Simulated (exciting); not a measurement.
## Electron–core-hole interaction in the Ac M₅ spectrum of Ac2O3

How far do the exchange and direct terms reshape the Ac M₅ edge of Ac2O3?

Main program and level: exciting sodium; X-ray absorption, core-level Bethe-Salpeter equation, exchange and statically screened direct term, Tamm-Dancoff, all-electron LAPW+lo LDA, spinor conduction states.

The database entry behind the starting cell is an old determination (1949), so it need not match the best structure at ambient conditions.

**1. Set-up**

The structure is trigonal, space group P-3m1 (No. 164). The conventional cell has a = 4.080 Å, b = 4.080 Å, c = 6.300 Å, α = 90.00°, β = 90.00°, γ = 120.00°. Ac has 7 O at 2.49 to 2.78 Å nearest. Nearest to O lie 4 Ac at 2.49 to 2.50 Å. O has 6 Ac at 2.78 Å nearest. Farther neighbours and most contacts between anions are not listed.

As a file:

```
Ac O
1.0
     4.08000    0.00000    0.00000
    -2.04000    3.53338    0.00000
     0.00000    0.00000    6.30000
Ac O
2 3
Direct
  0.66667 0.33333 0.76500
  0.33333 0.66667 0.23500
  0.66667 0.33333 0.37000
  0.33333 0.66667 0.63000
  0.00000 0.00000 0.00000
```

Differences between curves are given as r.m.s. difference over r.m.s. height.

**2. Ground state**

The species files are the program's own, with muffin-tin radii set in the input.

The input, input.xml:

```
<input>
  <title>Ac2O3</title>
  <structure speciespath="." autormt="false" epslat="1.0e-5">
    <crystal>
      <basevect>7.7100825871 0.0000000000 0.0000000000</basevect>
      <basevect>-3.8550412935 6.6771273856 0.0000000000</basevect>
      <basevect>0.0000000000 0.0000000000 11.9052745830</basevect>
    </crystal>
    <species speciesfile="Ac.xml" rmt="2.464">
      <atom coord="0.6666666667 0.3333333333 0.7650000000"/>
      <atom coord="0.3333333333 0.6666666667 0.2350000000"/>
    </species>
    <species speciesfile="O.xml" rmt="2.098">
      <atom coord="0.6666666667 0.3333333333 0.3700000000"/>
      <atom coord="0.3333333333 0.6666666667 0.6300000000"/>
      <atom coord="0.0000000000 0.0000000000 0.0000000000"/>
    </species>
  </structure>
  <groundstate do="fromscratch" xctype="LDA_PW" ngridk="4 4 2" rgkmax="6.5" gmaxvr="14" nempty="8" swidth="0.001" maxscl="100" epsengy="1e-5">
    <spin spinorb="true"/>
  </groundstate>
</input>
```

Launch:

```bash
OMP_NUM_THREADS=1 mpirun -n 8 exciting
```

Numbers of over 12 decimals in the logs are rounded to 6 here.

Log:

```text
EXCITING SODIUM started
********************************************************************************
* Ground-state run starting from atomic densities                              *
********************************************************************************
+ Starting initialization                                                      +
[... lattice and species ...]
 Spin treatment                             :    spin-polarised
 Spin-orbit coupling is included
[...]
valence-band maximum at    8      0.2500  0.2500  0.5000
     conduction-band minimum at    3      0.5000  0.0000  0.0000
+ Self-consistent loop stopped                                                 +
 STATE.OUT is written
********************************************************************************
* Groundstate module stopped                                                   *
********************************************************************************
 Total time spent (seconds)                 :        81.05
| EXCITING SODIUM stopped                                                      =
[key lines of the parts left out:]
Total energy                               :    -51770.61210647
Fermi energy                               :         0.25833859
```

Elapsed: 82 s, on 8 MPI ranks of Arm Neoverse V2, shared host.

The mesh shows a gap of 3.28 eV. Core levels (Dirac, from the valence top):

| atom | level | energy (eV) |
| --- | --- | --- |
| Ac | 3s1/2 | -4902.7 |
| Ac | 3p1/2 | -4574.4 |
| Ac | 3p3/2 | -3832.8 |
| Ac | 3d3/2 | -3306.3 |
| Ac | 3d5/2 | -3153.2 |
| Ac | 4s1/2 | -1210.9 |
| Ac | 4p1/2 | -1064.7 |
| Ac | 4p3/2 | -874.5 |
| Ac | 4d3/2 | -639.8 |
| Ac | 4d5/2 | -604.5 |
| Ac | 4f5/2 | -296.5 |
| Ac | 4f7/2 | -287.6 |
| Ac | 5s1/2 | -253.5 |
| Ac | 5p1/2 | -198.4 |
| Ac | 5p3/2 | -155.4 |

**3. A richer basis for the empty states**

Each species file gets more local orbitals, built from u and its energy derivative at 0.15 Ha and u at 0.9 Ha.

input.xml is that of step 2.

The input, SPECIES.xml, added lines:

```
<lo l="L">  <!-- L = 0, 1, 2, and 3 from Cs on -->
  <wf matchingOrder="0" trialEnergy="0.1500" searchE="false"/>
  <wf matchingOrder="1" trialEnergy="0.1500" searchE="false"/>
  <wf matchingOrder="0" trialEnergy="0.9000" searchE="false"/>
</lo>
```

Launch:

```bash
OMP_NUM_THREADS=1 mpirun -n 8 exciting
```

Log:

```text
EXCITING SODIUM started
********************************************************************************
* Ground-state run starting from atomic densities                              *
********************************************************************************
+ Starting initialization                                                      +
[... lattice and species ...]
 Spin treatment                             :    spin-polarised
 Spin-orbit coupling is included
[...]
valence-band maximum at    8      0.2500  0.2500  0.5000
     conduction-band minimum at    3      0.5000  0.0000  0.0000
+ Self-consistent loop stopped                                                 +
 STATE.OUT is written
********************************************************************************
* Groundstate module stopped                                                   *
********************************************************************************
 Total time spent (seconds)                 :        91.69
| EXCITING SODIUM stopped                                                      =
[key lines of the parts left out:]
Total energy                               :    -51770.61772744
Fermi energy                               :         0.25949745
```

It took 93 s on 8 MPI ranks.

Against the first ground state the total energy moves by -31 meV an atom and the gap by -0.01 eV.

**4. Screening, kernels and BSE for Ac atom 1**

The absorber has 4 O at 2.49 Å and 3 O at 2.78 Å (7-fold, site symmetry 3m).

Edit input.xml of step 3 so:

```diff
@@ -18,5 +18,21 @@
   </structure>
-  <groundstate do="fromscratch" xctype="LDA_PW" ngridk="4 4 2" rgkmax="6.5" gmaxvr="14" nempty="8" swidth="0.001" maxscl="100" epsengy="1e-5">
+  <groundstate do="skip" xctype="LDA_PW" ngridk="4 4 2" rgkmax="6.5" gmaxvr="14" nempty="8" swidth="0.001" maxscl="100" epsengy="1e-5">
     <spin spinorb="true"/>
   </groundstate>
+  <xs xstype="BSE" ngridk="1 1 1" ngridq="1 1 1" vkloff="0.097 0.273 0.493" rgkmax="6.5" nempty="24" gqmax="4" lmaxapwwf="5" lmaxemat="3" broad="0.06431" tevout="true">
+    <energywindow intv="115.554 116.509" points="260"/>
+    <screening screentype="full" nempty="74"/>
+    <BSE xas="true" xasspecies="1" xasatom="1" xasedge="M5" bsetype="singlet" nstlxas="1 40"/>
+    <qpointset>
+      <qpoint>0 0 0</qpoint>
+    </qpointset>
+    <plan>
+      <doonly task="xsgeneigvec"/>
+      <doonly task="writepmatxs"/>
+      <doonly task="scrgeneigvec"/>
+      <doonly task="scrwritepmat"/>
+      <doonly task="screen"/>
+      <doonly task="scrcoulint"/>
+    </plan>
+  </xs>
 </input>
```

The input, input.xml for the exchange start (cutoff and plan only):

```
  gqmax="3.6"
  <plan>
    <doonly task="exccoulint"/>
  </plan>
```

The input, input.xml for the last start (plan only):

```
  <plan>
    <doonly task="bse"/>
  </plan>
```

Launch:

```bash
OMP_NUM_THREADS=8 exciting
OMP_NUM_THREADS=8 exciting
OMP_NUM_THREADS=8 exciting
```

Log:

```text
| EXCITING SODIUM started for task xsgeneigvec ( 301)                          =
One-shot GS runs for BSE calculations
One-shot GS runs for k+qmt/2 grids
Info(xsgeneigvec): Generating eigenvectors for Q-point      1
Info(xsgeneigvec): Generation of eigenvectors finished
| EXCITING SODIUM started for task writepmatxs ( 320)                          =
Info(writepmatxs): Momentum matrix elements finished
| EXCITING SODIUM started for task scrgeneigvec ( 401)                         =
One-shot GS runs for BSE calculations
One-shot GS runs for k+qmt/2 grids
[...]
Info(setup_bse_block): Setting up RR part of hamiltonian
Info(setup_bse_block): Singlet spin state
Info(bse): Diagonalizing RR Hamiltonian (TDA)
Info(bse): Invoking Lapack routine ZHEEVR
       240 eigen solutions found in the interval:
         i1=       1 i2=     240
Info(bse): Writing excition energies and oscillator strengths to text file.
Info(makespectrum_dist): Making spectrum using formula for coupling with time reversed AR basis.
Info(makespectrum_dist): Using formalism for vanishing momentum transfer.
Info(writederived): Writing quantities derived from the macroscopic dielectric function.
Info(bselauncher): Spectrum finished for iqmt=  1
Info(bselauncher): All done for BSE type singlet
```

Elapsed: 41 min, on 8 threads.

WARNINGS.OUT says: Warning(modbse): BSE calculation of spin-unpolarized systems is experimental.

Wall time by task: xsgeneigvec 6.2 s, writepmatxs 11 s, scrgeneigvec 5.7 s, scrwritepmat 3.8 s, screen 13 s, scrcoulint 11 s, exccoulint 40 min, bse 0.92 s.

The Ac M₅ spectrum of Ac atom 1 (energy from the Kohn–Sham onset, core level to the lowest empty state found on the meshes used, 3156.37 eV; the ground-state mesh sets it, and the shifted mesh has its lowest transition 1.01 eV above it; Im ε scaled to the maximum of the singlet run; cut below the end of the band set):

| E (eV) | isotropic | ε ⊥ c | ε ∥ c |
| --- | --- | --- | --- |
| -11.5 | 0.03 | 0.03 | 0.03 |
| -11.0 | 0.04 | 0.04 | 0.04 |
| -10.5 | 0.04 | 0.04 | 0.04 |
| -10.0 | 0.05 | 0.04 | 0.05 |
| -9.5 | 0.05 | 0.05 | 0.05 |
| -9.0 | 0.06 | 0.06 | 0.06 |
| -8.5 | 0.07 | 0.06 | 0.07 |
| -8.0 | 0.08 | 0.07 | 0.08 |
| -7.5 | 0.09 | 0.09 | 0.09 |
| -7.0 | 0.10 | 0.10 | 0.11 |
| -6.5 | 0.12 | 0.12 | 0.13 |
| -6.0 | 0.15 | 0.14 | 0.15 |
| -5.5 | 0.18 | 0.17 | 0.18 |
| -5.0 | 0.22 | 0.22 | 0.23 |
| -4.5 | 0.28 | 0.27 | 0.29 |
| -4.0 | 0.36 | 0.35 | 0.38 |
| -3.5 | 0.48 | 0.46 | 0.50 |
| -3.0 | 0.62 | 0.61 | 0.65 |
| -2.5 | 0.79 | 0.77 | 0.82 |
| -2.0 | 0.93 | 0.91 | 0.97 |
| -1.5 | 1.00 | 0.98 | 1.03 |
| -1.0 | 0.97 | 0.96 | 0.99 |
| -0.5 | 0.87 | 0.86 | 0.87 |
| 0.0 | 0.73 | 0.73 | 0.72 |
| 0.5 | 0.60 | 0.60 | 0.58 |
| 1.0 | 0.48 | 0.49 | 0.47 |
| 1.5 | 0.39 | 0.40 | 0.39 |
| 2.0 | 0.33 | 0.33 | 0.32 |
| 2.5 | 0.28 | 0.28 | 0.27 |
| 3.0 | 0.23 | 0.23 | 0.23 |
| 3.5 | 0.20 | 0.20 | 0.20 |
| 4.0 | 0.17 | 0.17 | 0.17 |
| 4.5 | 0.15 | 0.15 | 0.15 |
| 5.0 | 0.12 | 0.12 | 0.12 |
| 5.5 | 0.10 | 0.10 | 0.10 |
| 6.0 | 0.09 | 0.09 | 0.09 |

Maxima (height): -1.4 eV (1.00).

The Hamiltonian has 240 rows. The lowest groups of eigenvalues and the brightest ones, on the scale above (the program counts from the shifted mesh's onset, 1.01 eV higher). Core spinors bring spin-forbidden partners, so dark means forbidden by spin or by symmetry, and the shifted mesh splits states that symmetry would keep together:

| energy (eV) | states within 10 meV | relative strength |
| --- | --- | --- |
| -2.357 | 4 | 0.16 |
| -2.339 | 2 | 0.013 |
| -2.236 | 4 | 0.33 |
| -2.219 | 2 | 0.13 |
| -2.175 | 4 | 0.34 |
| -2.159 | 2 | 0.23 |
| -1.854 | 4 | 0.84 |
| -1.674 | 2 | 0.77 |
| -1.662 | 4 | 0.90 |
| -1.486 | 4 | 0.75 |
| -1.292 | 6 | 0.92 |
| -1.069 | 4 | 1.00 |
| -0.763 | 6 | 0.94 |

**5. Independent particles**

Edit input.xml of step 4 so:

```diff
@@ -24,3 +24,3 @@
     <screening screentype="full" nempty="74"/>
-    <BSE xas="true" xasspecies="1" xasatom="1" xasedge="M5" bsetype="singlet" nstlxas="1 40"/>
+    <BSE xas="true" xasspecies="1" xasatom="1" xasedge="M5" bsetype="IP" nstlxas="1 40"/>
     <qpointset>
@@ -29,8 +29,3 @@
     <plan>
-      <doonly task="xsgeneigvec"/>
-      <doonly task="writepmatxs"/>
-      <doonly task="scrgeneigvec"/>
-      <doonly task="scrwritepmat"/>
-      <doonly task="screen"/>
-      <doonly task="scrcoulint"/>
+      <doonly task="bse"/>
     </plan>
```

Launch:

```bash
OMP_NUM_THREADS=8 exciting
```

Log:

```text
| EXCITING SODIUM started for task bse ( 445)                                  =
Info(bselauncher): Init time:    0.864799
Info(bselauncher): Setting up and diagonalizing BSE Hamiltonian.
Info(bselauncher): Using momentum transfer vectors from list :   1 to  1
Info(bselauncher): Distributing qmt-points over   1 processes.
Info(bselauncher): BSE type: IP
Info(bselauncher): Momentum transfer list index: iqmt=  1
Info(bselauncher): Momentum transfer: vqmtl=   0.000   0.000   0.000
Info(bse): Inspecting occupations...
Info(setranges_modxs): Number of non-reduced k-points:        1
[...]
highest unoccupied state: 100
  Opening gap with a scissor of:      0.000/H      0.000/eV
Info(select_transitions): Number of participating transitions:     240
Info(bse): Selecting transitions...
Info(bse):bsegap (eV):  3157.379508
Info(bse): IP requested, nothing much to do
Info(bse): Writing excition energies and oscillator strengths to text file.
Info(makespectrum_dist): Making spectrum using formula for coupling with time reversed AR basis.
Info(makespectrum_dist): Using formalism for vanishing momentum transfer.
Info(writederived): Writing quantities derived from the macroscopic dielectric function.
Info(bselauncher): Spectrum finished for iqmt=  1
Info(bselauncher): All done for BSE type IP
```

It took 1.5 s on 8 threads.

Maxima (height): no clear maximum; the curve is highest at the end of the window. Against the singlet run the r.m.s. difference is 107 %. Moving the earlier curve by +7.0 eV leaves 6 %. The highest maximum lies at 5.9 eV (1.02), against -1.4 eV (1.00).

**6. Exchange alone**

Edit input.xml of step 5 so:

```diff
@@ -24,3 +24,3 @@
     <screening screentype="full" nempty="74"/>
-    <BSE xas="true" xasspecies="1" xasatom="1" xasedge="M5" bsetype="IP" nstlxas="1 40"/>
+    <BSE xas="true" xasspecies="1" xasatom="1" xasedge="M5" bsetype="RPA" nstlxas="1 40"/>
     <qpointset>
```

Launch:

```bash
OMP_NUM_THREADS=8 exciting
```

Log:

```text
| EXCITING SODIUM started for task bse ( 445)                                  =
Info(bselauncher): Init time:    0.875443
Info(bselauncher): Setting up and diagonalizing BSE Hamiltonian.
Info(bselauncher): Using momentum transfer vectors from list :   1 to  1
Info(bselauncher): Distributing qmt-points over   1 processes.
Info(bselauncher): BSE type: RPA
Info(bselauncher): Momentum transfer list index: iqmt=  1
Info(bselauncher): Momentum transfer: vqmtl=   0.000   0.000   0.000
Info(bse): Inspecting occupations...
Info(setranges_modxs): Number of non-reduced k-points:        1
[...]
Info(setup_bse_block): Setting up RR part of hamiltonian
Info(setup_bse_block): Using RPA approximation
Info(bse): Diagonalizing RR Hamiltonian (TDA)
Info(bse): Invoking Lapack routine ZHEEVR
       240 eigen solutions found in the interval:
         i1=       1 i2=     240
Info(bse): Writing excition energies and oscillator strengths to text file.
Info(makespectrum_dist): Making spectrum using formula for coupling with time reversed AR basis.
Info(makespectrum_dist): Using formalism for vanishing momentum transfer.
Info(writederived): Writing quantities derived from the macroscopic dielectric function.
Info(bselauncher): Spectrum finished for iqmt=  1
Info(bselauncher): All done for BSE type RPA
```

Run time: 1.5 s. Hardware: 8 threads.

Maxima (height): no clear maximum; the curve is highest at the end of the window. Against the independent-particle run the r.m.s. difference is 1 %.

**7. Direct term alone**

Edit input.xml of step 6 so:

```diff
@@ -24,3 +24,3 @@
     <screening screentype="full" nempty="74"/>
-    <BSE xas="true" xasspecies="1" xasatom="1" xasedge="M5" bsetype="RPA" nstlxas="1 40"/>
+    <BSE xas="true" xasspecies="1" xasatom="1" xasedge="M5" bsetype="triplet" nstlxas="1 40"/>
     <qpointset>
```

Launch:

```bash
OMP_NUM_THREADS=8 exciting
```

Log:

```text
| EXCITING SODIUM started for task bse ( 445)                                  =
Info(bselauncher): Init time:    0.866940
Info(bselauncher): Setting up and diagonalizing BSE Hamiltonian.
Info(bselauncher): Using momentum transfer vectors from list :   1 to  1
Info(bselauncher): Distributing qmt-points over   1 processes.
Info(bselauncher): BSE type: triplet
Info(bselauncher): Momentum transfer list index: iqmt=  1
Info(bselauncher): Momentum transfer: vqmtl=   0.000   0.000   0.000
Info(bse): Inspecting occupations...
[...]
Info(setup_bse_block): Setting up RR part of hamiltonian
Info(setup_bse_block): Triplet spin state
Info(bse): Diagonalizing RR Hamiltonian (TDA)
Info(bse): Invoking Lapack routine ZHEEVR
       240 eigen solutions found in the interval:
         i1=       1 i2=     240
Info(bse): Writing excition energies and oscillator strengths to text file.
Info(makespectrum_dist): Making spectrum using formula for coupling with time reversed AR basis.
Info(makespectrum_dist): Using formalism for vanishing momentum transfer.
Info(writederived): Writing quantities derived from the macroscopic dielectric function.
Info(bselauncher): Spectrum finished for iqmt=  1
Info(bselauncher): All done for BSE type triplet
```

Run time: 1.5 s. Hardware: 8 threads.

Maxima (height): -1.5 eV (1.00). Against the singlet run the r.m.s. difference is 1 %.

**8. The levels of theory side by side**

| level | curve passes 0.15 (eV) | highest maximum (eV) | its height |
| --- | --- | --- | --- |
| IP | 0.6 | 5.9 | 1.02 |
| RPA | 0.6 | 5.9 | 1.03 |
| direct only | -5.9 | -1.5 | 1.00 |
| singlet | -5.9 | -1.4 | 1.00 |

| E (eV) | IP | RPA | direct only | singlet |
| --- | --- | --- | --- | --- |
| -11.5 | 0.01 | 0.01 | 0.03 | 0.03 |
| -11.0 | 0.01 | 0.01 | 0.04 | 0.04 |
| -10.5 | 0.01 | 0.01 | 0.04 | 0.04 |
| -10.0 | 0.02 | 0.02 | 0.05 | 0.05 |
| -9.5 | 0.02 | 0.02 | 0.05 | 0.05 |
| -9.0 | 0.02 | 0.02 | 0.06 | 0.06 |
| -8.5 | 0.02 | 0.02 | 0.07 | 0.07 |
| -8.0 | 0.02 | 0.02 | 0.08 | 0.08 |
| -7.5 | 0.02 | 0.02 | 0.09 | 0.09 |
| -7.0 | 0.02 | 0.02 | 0.10 | 0.10 |
| -6.5 | 0.03 | 0.02 | 0.12 | 0.12 |
| -6.0 | 0.03 | 0.03 | 0.15 | 0.15 |
| -5.5 | 0.03 | 0.03 | 0.18 | 0.18 |
| -5.0 | 0.03 | 0.03 | 0.22 | 0.22 |
| -4.5 | 0.04 | 0.04 | 0.29 | 0.28 |
| -4.0 | 0.04 | 0.04 | 0.37 | 0.36 |
| -3.5 | 0.04 | 0.04 | 0.48 | 0.48 |
| -3.0 | 0.05 | 0.05 | 0.63 | 0.62 |
| -2.5 | 0.06 | 0.06 | 0.80 | 0.79 |
| -2.0 | 0.06 | 0.06 | 0.94 | 0.93 |
| -1.5 | 0.07 | 0.07 | 1.00 | 1.00 |
| -1.0 | 0.09 | 0.09 | 0.96 | 0.97 |
| -0.5 | 0.10 | 0.10 | 0.86 | 0.87 |
| 0.0 | 0.12 | 0.12 | 0.72 | 0.73 |
| 0.5 | 0.15 | 0.14 | 0.59 | 0.60 |
| 1.0 | 0.18 | 0.18 | 0.47 | 0.48 |
| 1.5 | 0.22 | 0.21 | 0.39 | 0.39 |
| 2.0 | 0.26 | 0.26 | 0.32 | 0.33 |
| 2.5 | 0.33 | 0.32 | 0.27 | 0.28 |
| 3.0 | 0.40 | 0.40 | 0.23 | 0.23 |
| 3.5 | 0.51 | 0.50 | 0.20 | 0.20 |
| 4.0 | 0.63 | 0.62 | 0.17 | 0.17 |
| 4.5 | 0.77 | 0.76 | 0.14 | 0.15 |
| 5.0 | 0.90 | 0.89 | 0.12 | 0.12 |
| 5.5 | 1.00 | 0.99 | 0.10 | 0.10 |
| 6.0 | 1.02 | 1.02 | 0.09 | 0.09 |

**9. What came out**

* absorber and edge: Ac M₅, atom 1
* surroundings: 4 O at 2.49 Å and 3 O at 2.78 Å (7-fold, site symmetry 3m)
* first bright state: -2.36 eV from the Kohn–Sham onset, on this mesh
* highest maximum: -1.4 eV
* cost of the BSE run: 41 min on 8 threads of Arm Neoverse V2, shared host; the last task ran on as many threads

Is a core exciton bound? Yes on this mesh: the first bright state (over 5 % of the brightest) lies at -2.36 eV from the Kohn–Sham onset and at -3.36 eV from the lowest bare transition of its own mesh. Exchange alone changes the independent-particle spectrum by 1.1 % r.m.s. Leaving exchange out of the full kernel changes the spectrum by 1.3 % r.m.s. With 1 k points the binding energies are rough, and the weak maxima beyond the white lines are largely noise of the mesh. The 3d–f Coulomb and exchange terms need higher kernel cutoffs, and a higher angular limit than lmaxemat = 3, so the multiplet shape isn't converged and the effect of exchange is likely too small. The zero comes from the unshifted 4×4×2 ground-state mesh; it is exact only where the band minimum lies on that mesh. This core level is treated alone, with no coupling to its spin–orbit partner. The Kohn–Sham onset, 3156 eV, is no photon energy (tabulated edge of the element: 3219 eV): the scale needs a rigid shift. Bands and screening come from semilocal DFT, whose small gap overscreens. Charge-transfer satellites and vibrations lie outside this two-particle theory. The structure is a published determination, not relaxed.

[Banner, clock and machine lines of the logs are left out without a mark of their own.]

[Logs are printed without paths, hosts, clocks, repeated set-up lines and the standing remarks that a program may print on its own settings, such as how far it seeks lower states.]

[Hosts, paths, dates, database ids (printed as entryN), source tags and the programs' standing remarks are cut or masked in the printed files.]
